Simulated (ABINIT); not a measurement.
# Beyond one shot: CuCl (Nantokite)

How far does self-consistency move the gap of CuCl (Nantokite)?

Calculated with ABINIT 10.8.3; PBE and many-body steps on it, plane waves.

The database entry behind the starting cell differs from later determinations by our own check (0.1 to 0.3 % short, probably kX units), so it need not match the best structure at ambient conditions.

In doubt: a PseudoDojo file used here is known to give poor structures and forces, which bears on pressures, cells, forces and phonons.

**1. Set-up**

It takes space group F-43m (No. 216, cubic). Conventional cell: a = 5.406 Å, b = 5.406 Å, c = 5.406 Å, α = 90.00°, β = 90.00°, γ = 90.00°. Nearest to Cu lie 4 Cl at 2.34 Å. Nearest to Cl lie 4 Cu at 2.34 Å. Farther neighbours and most contacts between anions are not listed.

The cell and positions come from the Crystallography Open Database and are kept as given unless a step says otherwise.

**2. Empty states on the mesh, 4×4×4 mesh, 83 bands**

This step: ABINIT 10.8.3; DFT, PBE, plane waves, norm-conserving pseudopotentials.

The sums over transitions need many empty states on a uniform mesh; this step solves for them.

run.abi reads:

```
acell 3*1.0 Angstrom
rprim 
  -0.000000000000 2.702850000000 2.702850000000
  2.702850000000 -0.000000000000 2.702850000000
  2.702850000000 2.702850000000 -0.000000000000
ntypat 2
znucl 29 17
natom 2
typat 1 2
xred 
  0.000000000000 0.000000000000 0.000000000000
  0.250000000000 0.250000000000 0.250000000000
pp_dirpath "pseudos"
pseudos "Cu.upf, Cl.upf"
ecut 42
ngkpt 4 4 4
nshiftk 1
shiftk 0 0 0
kptopt 1
chksymbreak 0
iscf -2
irdden 1
istwfk *1
nband 83
nbdbuf 6
tolwfr 1e-09
nstep 60
prtvol 0
indata_prefix "in"
outdata_prefix "out"
tmpdata_prefix "tmp"
```

Command:

```console
$ OMP_NUM_THREADS=1 mpirun -n 4 abinit run.abi > log
```

Numbers of over 12 decimals in the logs are rounded to 6 here.

Log:

```text
.Version 10.8.3 of ABINIT. v10.8.2 released Aug 2026.

 Symmetries : space group F-4 3 m (#216); Bravais cF (face-center cubic)
[... echo of the input left out ...]
== DATASET  1 ==================================================================
-   mpi_nproc: 4, omp_nthreads: 1 (-1 if OMP is not activated)

--- !DatasetInfo
iteration_state: {dtset: 1, }
dimensions: {natom: 2, nkpt: 8, mband: 83, nsppol: 1, nspinor: 1, nspden: 1, mpw: 3490, }
cutoff_energies: {ecut:  42.0, pawecutdg:  -1.0, }
[...]
2.25085    2.25085    2.25085    2.55154    2.55154    2.59128    2.63330    2.63330
   2.63330    2.83014    2.83014    2.83014    2.94212    3.07173    3.07174    3.07185
   3.09292    3.09363    3.13357
 prteigrs : prtvol=0 or 1, do not print more k-points.

== END DATASET(S) ==============================================================
================================================================================

 -outvars: echo values of variables after computation  --------
            nband          83
             nkpt           8
          spgroup         216
 [... the other variables as echoed above ...]

 Calculation completed.
```

Wall time 15 s (4 MPI ranks of Arm Neoverse V2, shared host); peak memory 0.3 GiB; 58 s of CPU time.

This step gave:

```yaml
gap: 0.5333 eV
k_of_the_valence_top: 0, 0, 0
k_of_the_conduction_bottom: 0, 0, 0
least_direct_gap: 0.5333 eV
k_points_computed: 8
lowest_point_of_the_top_converged_band_above_the_valence_top: 70.7224 eV
```

On this mesh the gap is 0.533 eV.

The density comes from a self-consistent run that is not shown.

**3. Screening, 4×4×4 mesh, 77 bands, screening to 136.1 eV**

The RPA dielectric matrix is built and inverted for each q.

This step: RPA screening on PBE, plane waves, norm-conserving pseudopotentials.

Changes to run.abi since step 2:

```diff
@@ -20,10 +20,11 @@
 chksymbreak 0
-iscf -2
-irdden 1
 istwfk *1
-nband 83
-nbdbuf 6
-tolwfr 1e-09
-nstep 60
-prtvol 0
+occopt 1
+irdwfk 1
+optdriver 3
+nband 77
+ecuteps 5
+inclvkb 2
+awtr 1
+symchi 1
 indata_prefix "in"
```

Log:

```text
.Version 10.8.3 of ABINIT. v10.8.2 released Aug 2026.

 Symmetries : space group F-4 3 m (#216); Bravais cF (face-center cubic)
[... echo of the input left out ...]
== DATASET  1 ==================================================================
-   mpi_nproc: 4, omp_nthreads: 1 (-1 if OMP is not activated)

--- !DatasetInfo
iteration_state: {dtset: 1, }
dimensions: {natom: 2, nkpt: 8, mband: 77, nsppol: 1, nspinor: 1, nspden: 1, mpw: 3490, }
cutoff_energies: {ecut:  42.0, pawecutdg:  -1.0, }
electrons: {nelect:   2.60000000E+01, charge:   0.00000000E+00, occopt:   1.00000000E+00, tsmear:   1.00000000E-02, }

 SCREENING: Calculation of the susceptibility and dielectric matrices

 Based on a program developped by R.W. Godby, V. Olevano, G. Onida, and L. Reining.
 Incorporated in ABINIT by V. Olevano, G.-M. Rignanese, and M. Torrent.
.Using double precision arithmetic ; gwpc =  8

[... cell and pseudopotentials left out ...]
--------------------------------------------------------------------------------

 ==== K-mesh for the wavefunctions ====
 Number of points in the irreducible wedge :     8
[... list of points left out ...]
 Together with 24 symmetry operations and time-reversal symmetry
 yields    64 points in the full Brillouin Zone.

 ==== Q-mesh for the screening function ====
 Number of points in the irreducible wedge :     8
[... list of points left out ...]
 Together with 24 symmetry operations and time-reversal symmetry
 yields    64 points in the full Brillouin Zone.

 setmesh: FFT mesh size selected  =    27x   27x   27
          total number of points  =        19683

 vcoul_init : cutoff-mode = AUXILIARY_FUNCTION
 q-points for optical limit:   1
     1)      0.000010    0.000020    0.000030

- screening: taking advantage of time-reversal symmetry
- Maximum band index for partially occupied states nbvw = 13
- Remaining bands to be divided among processors   nbcw = 64
- Number of bands treated by each node ~16

 Number of electrons calculated from density =   26.0000; Expected =   26.0000
 average of density, n =  0.097562
 r_s =    1.3475
 omega_plasma =   30.1298 [eV]

 calculating chi0 at frequencies [eV] :
  1    0.000000E+00    0.000000E+00
  2    0.000000E+00    3.012979E+01

--------------------------------------------------------------------------------
  q-point number  1        q = ( 0.000000, 0.000000, 0.000000) [r.l.u.]
--------------------------------------------------------------------------------
[... chi0 elements left out ...]
 For q-point:  0.000010 0.000020 0.000030
  dielectric constant =  15.0243
  dielectric constant without local fields =  15.4017

  Average fulfillment of the sum rule on Im[epsilon] for q-point    1 :     40.84  [%]
[... wings left out ...]
  q-point number  2        q = ( 0.250000, 0.000000, 0.000000) [r.l.u.]
--------------------------------------------------------------------------------
[... chi0 elements left out ...]
  Average fulfillment of the sum rule on Im[epsilon] for q-point    2 :     49.84  [%]

 [... 6 further q-points ...]
```

Elapsed: 13 s, on 4 MPI ranks; peak memory 0.64 GiB; 51 s of CPU time.

Numbers from this step:

| Quantity | Value |
| --- | --- |
| ε∞ with local fields, on this mesh, along the program's q direction | 15.02 |
| the same without local fields | 15.40 |
| plasma frequency | 30.13 eV |
| plane waves in the screening matrix | 137 |

Local fields lower ε∞ by 2 %. On a Γ-centred mesh this coarse the value itself is usually too large, while a short band sum pulls it down.

**4. G0W0**

The self-energy is evaluated for the states that the input lists, and the levels follow from it, in one-shot runs by the linearised quasiparticle equation.

This step: G0W0 on PBE, plane waves, norm-conserving pseudopotentials.

Changes to run.abi since step 3:

```diff
@@ -23,8 +23,15 @@
 irdwfk 1
-optdriver 3
+optdriver 4
 nband 77
+gwcalctyp 0
+ecutsigx 42
+symsigma 1
+nkptgw 1
+kptgw 
+  0.0000000000 0.0000000000 0.0000000000
+bdgw 
+  11 17
 ecuteps 5
-inclvkb 2
-awtr 1
-symchi 1
+irdscr 1
+ppmodel 1
 indata_prefix "in"
```

Log:

```text
.Version 10.8.3 of ABINIT. v10.8.2 released Aug 2026.

 Symmetries : space group F-4 3 m (#216); Bravais cF (face-center cubic)
[... echo of the input left out ...]
== DATASET  1 ==================================================================
-   mpi_nproc: 4, omp_nthreads: 1 (-1 if OMP is not activated)

--- !DatasetInfo
iteration_state: {dtset: 1, }
dimensions: {natom: 2, nkpt: 8, mband: 77, nsppol: 1, nspinor: 1, nspden: 1, mpw: 3490, }
cutoff_energies: {ecut:  42.0, pawecutdg:  -1.0, }
electrons: {nelect:   2.60000000E+01, charge:   0.00000000E+00, occopt:   1.00000000E+00, tsmear:   1.00000000E-02, }

 SIGMA: Calculation of the GW corrections

 Based on a program developped by R.W. Godby, V. Olevano, G. Onida, and L. Reining.
 Incorporated in ABINIT by V. Olevano, G.-M. Rignanese, and M. Torrent.
.Using double precision arithmetic ; gwpc =  8

[... cell and pseudopotentials left out ...]
--------------------------------------------------------------------------------

 ==== K-mesh for the wavefunctions ====
 Number of points in the irreducible wedge :     8
[... list of points left out ...]
 Together with 24 symmetry operations and time-reversal symmetry
 yields    64 points in the full Brillouin Zone.

 ==== Q-mesh for screening function ====
 Number of points in the irreducible wedge :     8
[... list of points left out ...]
 Together with 24 symmetry operations and time-reversal symmetry
 yields    64 points in the full Brillouin Zone.

 vcoul_init : cutoff-mode = AUXILIARY_FUNCTION
 q-points for optical limit:   1
     1)      0.000010    0.000020    0.000030
 setmesh: FFT mesh size selected  =    45x   45x   45
          total number of points  =        91125

 Number of electrons calculated from density =   26.0000; Expected =   26.0000
 average of density, n =  0.097562
 r_s =    1.3475
 omega_plasma =   30.1298 [eV]

 === KS Band Gaps ===
  >>>> For spin  1
   Minimum direct gap =   0.5332 [eV], located at k-point      :   0.0000  0.0000  0.0000
   Fundamental gap    =   0.5332 [eV], Top of valence bands at :   0.0000  0.0000  0.0000
                                       Bottom of conduction at :   0.0000  0.0000  0.0000
 SIGMA fundamental parameters:
 PLASMON POLE MODEL  1
 number of plane-waves for SigmaX                 3479
 number of plane-waves for SigmaC and W            137
 number of plane-waves for wavefunctions          3479
 number of bands                                    77
 number of independent spin polarizations            1
 number of spinorial components                      1
 number of k-points in IBZ                           8
 number of q-points in IBZ                           8
 number of symmetry operations                      24
 number of k-points in BZ                           64
 number of q-points in BZ                           64
 number of frequencies for dSigma/dE                 9
 frequency step for dSigma/dE [eV]                0.25
 number of omega for Sigma on real axis              0
 max omega for Sigma on real axis  [eV]           0.00
 zcut for avoiding poles [eV]                     0.10

 EPSILON^-1 parameters (SCR file):
 dimension of the eps^-1 matrix on file            137
 dimension of the eps^-1 matrix used               137
 number of plane-waves for wavefunctions          3479
 number of bands                                    77
 number of q-points in IBZ                           8
 number of frequencies                               2
 number of real frequencies                          1
 number of imag frequencies                          1

 matrix elements of self-energy operator (all in [eV])

 Perturbative Calculation

--- !SelfEnergy_ee
iteration_state: {dtset: 1, }
kpoint     : [   0.000,    0.000,    0.000, ]
spin       : 1
KS_gap     :    0.533
QP_gap     :    1.136
Delta_QP_KS:    0.603
data: !SigmaeeData |
     Band     E0 <VxcDFT>   SigX SigC(E0)      Z dSigC/dE  Sig(E)    E-E0       E
       11   4.477 -28.892 -35.810   6.417   0.743  -0.346 -29.264  -0.373   4.104
       12   4.477 -28.892 -35.810   6.417   0.743  -0.346 -29.264  -0.373   4.104
       13   4.477 -28.892 -35.810   6.417   0.743  -0.346 -29.264  -0.373   4.104
       14   5.010 -10.297  -5.901  -4.114   0.815  -0.228 -10.067   0.230   5.240
       15  11.118 -11.248  -5.973  -4.474   0.809  -0.236 -10.601   0.647  11.766
       16  11.118 -11.248  -5.973  -4.474   0.809  -0.236 -10.601   0.647  11.766
       17  11.118 -11.248  -5.973  -4.474   0.809  -0.236 -10.601   0.647  11.766

== END DATASET(S) ==============================================================
================================================================================

 -outvars: echo values of variables after computation  --------
           etotal      0.0000000000E+00
            nband          77
             nkpt           8
          spgroup         216
 [... the other variables as echoed above ...]

 Calculation completed.
```

It took 3.3 s on 4 MPI ranks; peak memory 0.55 GiB.

This step gave:

- G0W0 gap on the points computed: 1.136 eV
- starting gap on the mesh: 0.5333 eV
- k of the valence top: 0, 0, 0
- k of the conduction bottom: 0, 0, 0
- Z at the valence top: 0.743
- Z at the conduction bottom: 0.815
- least direct G0W0 gap on the computed points: 1.136 eV

The gap on the mesh goes from 0.53 eV to 1.14 eV, a correction of +0.60 eV.

**5. QSGW, cycle 1**

This step: QSGW on PBE, plane waves, norm-conserving pseudopotentials.

Changes to run.abi since step 4:

```diff
@@ -25,10 +25,24 @@
 nband 77
-gwcalctyp 0
+gwcalctyp 28
 ecutsigx 42
-symsigma 1
-nkptgw 1
+symsigma 0
+nkptgw 8
 kptgw 
   0.0000000000 0.0000000000 0.0000000000
+  0.2500000000 0.0000000000 0.0000000000
+  0.5000000000 0.0000000000 0.0000000000
+  0.2500000000 0.2500000000 0.0000000000
+  0.5000000000 0.2500000000 0.0000000000
+  -0.2500000000 0.2500000000 0.0000000000
+  0.5000000000 0.5000000000 0.0000000000
+  -0.2500000000 0.5000000000 0.2500000000
 bdgw 
-  11 17
+  6 23
+  6 23
+  6 23
+  6 23
+  6 23
+  6 23
+  6 23
+  6 23
 ecuteps 5
@@ -36,2 +50,3 @@
 ppmodel 1
+rhoqpmix 0.3
 indata_prefix "in"
```

Log:

```text
.Version 10.8.3 of ABINIT. v10.8.2 released Aug 2026.

 Symmetries : space group F-4 3 m (#216); Bravais cF (face-center cubic)
[... echo of the input left out ...]
== DATASET  1 ==================================================================
-   mpi_nproc: 4, omp_nthreads: 1 (-1 if OMP is not activated)

--- !DatasetInfo
iteration_state: {dtset: 1, }
dimensions: {natom: 2, nkpt: 8, mband: 77, nsppol: 1, nspinor: 1, nspden: 1, mpw: 3490, }
cutoff_energies: {ecut:  42.0, pawecutdg:  -1.0, }
electrons: {nelect:   2.60000000E+01, charge:   0.00000000E+00, occopt:   1.00000000E+00, tsmear:   1.00000000E-02, }

 SIGMA: Calculation of the GW corrections

 Based on a program developped by R.W. Godby, V. Olevano, G. Onida, and L. Reining.
 Incorporated in ABINIT by V. Olevano, G.-M. Rignanese, and M. Torrent.
.Using double precision arithmetic ; gwpc =  8

[... cell and pseudopotentials left out ...]
--------------------------------------------------------------------------------

 ==== K-mesh for the wavefunctions ====
 Number of points in the irreducible wedge :     8
[... list of points left out ...]
 Together with 24 symmetry operations and time-reversal symmetry
 yields    64 points in the full Brillouin Zone.

 ==== Q-mesh for screening function ====
 Number of points in the irreducible wedge :     8
[... list of points left out ...]
 Together with 24 symmetry operations and time-reversal symmetry
 yields    64 points in the full Brillouin Zone.

 vcoul_init : cutoff-mode = AUXILIARY_FUNCTION
 q-points for optical limit:   1
     1)      0.000010    0.000020    0.000030
 setmesh: FFT mesh size selected  =    45x   45x   45
          total number of points  =        91125

 Number of electrons calculated from density =   26.0000; Expected =   26.0000
[...]
spin       : 1
KS_gap     :    4.524
QP_gap     :    5.527
Delta_QP_KS:    1.002
data: !SigmaeeData |
     Band     E_DFT   <VxcDFT>   E(N-1)  <Hhartree>   SigX  SigC[E(N-1)]    Z     dSigC/dE  Sig[E(N)]  DeltaE  E(N)_pert E(N)_diago
[...]
--- !SelfEnergy_ee
iteration_state: {dtset: 1, }
kpoint     : [  -0.250,    0.500,    0.250, ]
spin       : 1
KS_gap     :    5.822
QP_gap     :    6.884
Delta_QP_KS:    1.062
data: !SigmaeeData |
     Band     E_DFT   <VxcDFT>   E(N-1)  <Hhartree>   SigX  SigC[E(N-1)]    Z     dSigC/dE  Sig[E(N)]  DeltaE  E(N)_pert E(N)_diago
[...]
22    20.933   -11.935    20.933    32.868    -4.680    -6.128     1.000     0.000   -10.809     1.126    22.059    22.049
       23    23.790   -10.227    23.790    34.016    -3.631    -6.431     1.000     0.000   -10.062     0.164    23.954    24.016

 New Fermi energy :        1.697795E-01 Ha ,    4.619937E+00 eV

 === QP Band Gaps ===
  >>>> For spin  1
   Minimum direct gap =   1.3018 [eV], located at k-point      :   0.0000  0.0000  0.0000
   Fundamental gap    =   1.3018 [eV], Top of valence bands at :   0.0000  0.0000  0.0000
                                       Bottom of conduction at :   0.0000  0.0000  0.0000

 writing QP data on file : out_QPS

 Convergence of QP corrections
 >>>>> For spin  1 <<<<<
.  kptgw no:  1; Maximum DeltaE = (   0.282   0.000) for band index: 14
.  kptgw no:  2; Maximum DeltaE = (   1.360   0.014) for band index:  1
.  kptgw no:  3; Maximum DeltaE = (   0.376  -0.000) for band index: 15
[...]
.  kptgw no:  7; Maximum DeltaE = (   0.348  -0.000) for band index: 14
.  kptgw no:  8; Maximum DeltaE = (   0.448  -0.000) for band index: 14

== END DATASET(S) ==============================================================
================================================================================

 -outvars: echo values of variables after computation  --------
           etotal      0.0000000000E+00
            nband          77
             nkpt           8
          spgroup         216
 [... the other variables as echoed above ...]

 Calculation completed.
```

Run time: 1.9 min. Hardware: 4 MPI ranks; peak memory 1.5 GiB; 7.4 min of CPU time.

Numbers from this step:

```yaml
quasiparticle_gap_on_the_mesh: 1.302 eV
gap_of_the_density_functional_on_the_mesh: 0.5333 eV
k_of_the_valence_top: 0, 0, 0
k_of_the_conduction_bottom: 0, 0, 0
z_at_the_valence_top: 1
z_at_the_conduction_bottom: 1
least_direct_quasiparticle_gap_on_the_computed_points: 1.302 eV
```

Against G0W0 in ABINIT (4×4×4 mesh, 77 bands, screening to 136.1 eV, Godby-Needs plasmon pole), the gap moves by +0.166 eV.

(Continued in part 2 of 4.)

[Paths, hosts, dates, memory and timing lines, banners, echoed tables and standing remarks are left out of the program output.]

[Logs are printed without paths, hosts, clocks, repeated set-up lines and the standing remarks that a program may print on its own settings, such as how far it seeks lower states.]

[Runs of the session that timed out or met a known fault of the program may be left out.]

[Hosts, paths, dates, database ids (printed as entryN), source tags and the programs' standing remarks are cut or masked in the printed files.]

[G0W0 gaps are taken among the corrected bands and points alone; a level outside them can change the order at an edge.]

[Where the unnamed code stands beside ABINIT at settings called matched, ABINIT's density can come from a denser mesh and the files from another edition; pairs whose starting gaps differed by over 0.03 eV were left out, so agreement reads better than it is.]
